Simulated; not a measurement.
# HgS (P3_221): the dielectric response by several routes, part 2 of 2

How strongly does HgS (P3_221) screen? Routes: perturbation theory, a sum over states and the RPA step of G0W0.

Linear response on PBE, plane waves, PAW. Known limits of the many-body steps: not at the basis limit; no spin-orbit coupling.

So far. Step 2 (Response to a homogeneous field): One over ε∞ averages 0.15, under the quarter of exact exchange in PBE0, which by this rule of thumb may open the gap too far. Step 3 (Independent-particle spectrum): The sum gives ε∞ = 7.04 and 8.67 without local fields.

## Step 3: Independent-particle spectrum (continued)

Level of this step: independent-particle optics on PBE, plane waves, PAW.

The loss function has structure finer than the step of the table below, so its rows give means over 1 eV, whole bins alone (the curve runs from 0 to 25 eV). Peaks (eV: height): xx=yy 13.7: 1.22, 16.7: 1.10; zz 8.2: 0.581, 13.6: 1.59, 16.4: 1.21, 18.4: 1.18.

Independent particles, no local fields, Gaussian width 0.2 eV. The loss function by photon energy; means over each step:

```
photon energy (eV)    xx=yy       zz
                 1   9.9e-6   5.0e-6
                 2  0.00287  0.00268
                 3   0.0274   0.0227
                 4   0.0738   0.0706
                 5    0.120   0.0859
                 6    0.165    0.195
                 7    0.244    0.262
                 8    0.417    0.370
                 9    0.387    0.373
                10    0.418    0.533
                11    0.529    0.588
                12    0.594    0.630
                13    0.755     1.03
                14     1.02     1.29
                15    0.840    0.787
                16     1.04    0.949
                17     1.01     1.06
                18    0.928     1.02
                19    0.965     1.09
                20    0.893    0.958
                21    0.904    0.891
                22    0.784    0.789
                23    0.706    0.694
                24    0.629    0.669
```

## Step 4: RPA screening from the G0W0 run

G0W0 replaces the xc potential by the self-energy, built once from these orbitals. Only a window of levels is corrected, while the sums run over the empty bands that the input names.

This step: G0W0 on PBE, plane waves, PAW.

File input.yaml:

```yaml
crystal:
  lattice:
    - [4.4307081365, 0.0, 0.0]
    - [-2.2153540683, 3.837105803, 0.0]
    - [0.0, 0.0, 9.745591]
  atoms:
    - { symbol: Hg, position: [0.24155, 0.0, 0.66666667] }
    - { symbol: Hg, position: [0.75845, 0.75845, 0.0] }
    - { symbol: Hg, position: [0.0, 0.24155, 0.33333333] }
    - { symbol: S, position: [0.543488, 0.0, 0.16666667] }
    - { symbol: S, position: [0.456512, 0.456512, 0.5] }
    - { symbol: S, position: [0.0, 0.543488, 0.83333333] }
kpoints:
  mp_grid: { grid: [6, 6, 2] }
hamiltonian:
  xc: pbe
scf:
  occupations: { method: fixed }
gw:
  n_empty_bands: 985
  ecut_chi: 190.0
  qp_bands: [v2, c2]
  qp_kpoints: band_edges
  screening: { model: contour_deformation }
```

Started as:

```
$ dft run input.yaml --threads 3 --pin off --max-ram 64512MiB --backend cuda --events-out ev --progress --plain --runs-dir out --devices 1 --max-vram 24GiB  # rebuilt from the run's record
```

Numbers of over 12 decimals in the logs are rounded to 6 here.

What it wrote:

```text
GPUs: using 1 of 1 available (devices: 1).
[...]
GPU FFT provider: cuFFT
GPU libraries: cuBLAS 13.8.2, cuFFT 12.4.0, cuSOLVER 12.3.4
Crystal: 6 atoms, lattice volume = 165.686 Å³
Basis set: ecut = 420 eV, 3267 PW (Γ)
Bands: 47, of which v1, the nominal top of the filled ones, is band 39 counted from 1 (38 counted from 0)
Symmetry: 6 space group operations
[...]
k-points: 14 of 72 (time reversal used)
[...]
1    41      8.9604   -13.1450    -3.5189   -16.9192  0.7650     9.2166     9.2157  root
[...]
13    38      5.1984   -18.0885     2.7049   -14.5832  0.7097     4.3716     4.3980  root
    13    39      5.9864   -18.9958     2.2252   -15.9498  0.7335     5.1487     5.1657  root
    13    40      9.5588   -10.7720    -3.8442   -14.9242  0.7647     9.8683     9.8668  root
    13    41      9.9224   -11.8559    -4.1165   -16.3139  0.7532    10.2663    10.2639  root
[key lines of the parts left out:]
SCF converged after 6 iterations
Free energy (F): -44147.461770 eV
Fermi energy:    6.485242 eV
```

The job ended after 2.2 min (1 × NVIDIA H100 80GB HBM3 (shared by 3 runs) with 3 threads of AMD EPYC 7R13 (Zen 3), shared host; peak memory 4 GiB; 4.1 min of CPU time).

Numbers from this step:

| Property | Result |
| --- | --- |
| bands summed | 1024 |
| RPA ε∞ on this mesh (eigenvalues) | 5.532, 5.532, 7.712 |
| plane waves in the screening matrix | 969 |
| G0W0 gap on the mesh | 2.667 eV |
| k of the valence top | 0, 0, -0.5 |
| k of the conduction bottom | 0, 0, 0 |
| starting gap on the mesh | 1.697 eV |
| least direct G0W0 gap on the computed points | 2.672 eV |

The gap on the mesh goes from 1.70 eV to 2.67 eV, a correction of +0.97 eV. Between the two edge states, bare exchange in place of the xc potential would open the gap by 6.26 eV, and correlation takes back 5.29 eV.

Mean over the mesh in bins of 0.25 1/Å. Table of static inverse dielectric function, diagonal by length of q+G:

length of q+G (Å⁻¹), static inverse dielectric function, diagonal and a bar from the least value:
```
     0.29      0.191 
     0.50      0.234 ##
     1.01      0.375 #######
     1.26      0.448 ##########
     1.50      0.518 ############
     1.74      0.584 ###############
     2.25      0.707 ###################
     2.51      0.753 #####################
     2.75      0.790 #######################
     3.26      0.849 #########################
     3.51      0.873 ##########################
     3.76      0.892 ##########################
     4.00      0.909 ###########################
     4.50      0.935 ############################
     4.75      0.945 ############################
     5.00      0.954 #############################
     5.51      0.967 #############################
     5.75      0.972 #############################
     6.00      0.977 ##############################
     6.25      0.980 ##############################
     6.75      0.986 ##############################
     6.96      0.988 ##############################
```

## Step 5: The values together

Times are wall times on 1 × NVIDIA H100 80GB HBM3 (shared by 3 runs) with 3 threads of AMD EPYC 7R13 (Zen 3), shared host, good to a factor of about two.

```
                                          method                            mesh  ε∞, low  middle  high  mean     time
perturbation theory (local fields and xc kernel)  6×6×2 (response on 256 points)     5.91    5.91  8.06  6.63     38 s
               sum over states (no local fields)                           6×6×2     7.04    7.04  8.67  7.58     66 s
           RPA with local fields, on the GW mesh                           6×6×2     5.53    5.53  7.71  6.26  2.2 min
```

## Step 6: Summary of results

- perturbation theory (local fields and xc kernel): 5.91, 5.91, 8.06
- sum over states (no local fields): 7.04, 7.04, 8.67
- RPA with local fields, on the GW mesh: 5.53, 5.53, 7.71

In words: Mean Born effective charge: Hg1 1.70, S4 -1.70 e. The most distinct maxima of the ε₂ (xx=yy) lie at 4.0 and 5.6 eV, the highest at 4 eV. The most distinct maxima of the loss function (xx=yy) lie at 13.7 and 16.7 eV, the highest at 13.7 eV. The sum without local fields gives 7.58 in the mean against 6.63 by perturbation theory; local fields lower ε∞ and the xc kernel gives part of it back, though the sum also carries the error of its own mesh. The RPA values on the 6×6×2 mesh average 0.94 times those of perturbation theory (means 6.26 and 6.63, which can hide unlike anisotropies). Without the xc kernel RPA should lie a little lower, as the mean does. Ions are clamped, so the lattice part of the static constant is not in these numbers.

[Paths, hosts, dates, memory and timing lines, banners, echoed tables and standing remarks are left out of the program output.]

[Logs are printed without paths, hosts, clocks, repeated set-up lines and the standing remarks that a program may print on its own settings, such as how far it seeks lower states.]

[Runs of the session that timed out or met a known fault of the program may be left out.]

[Cells called generated may have been cut or substituted from an entry of the Crystallography Open Database or the Materials Project.]

[Hosts, paths, dates, database ids (printed as entryN), source tags and the programs' standing remarks are cut or masked in the printed files.]
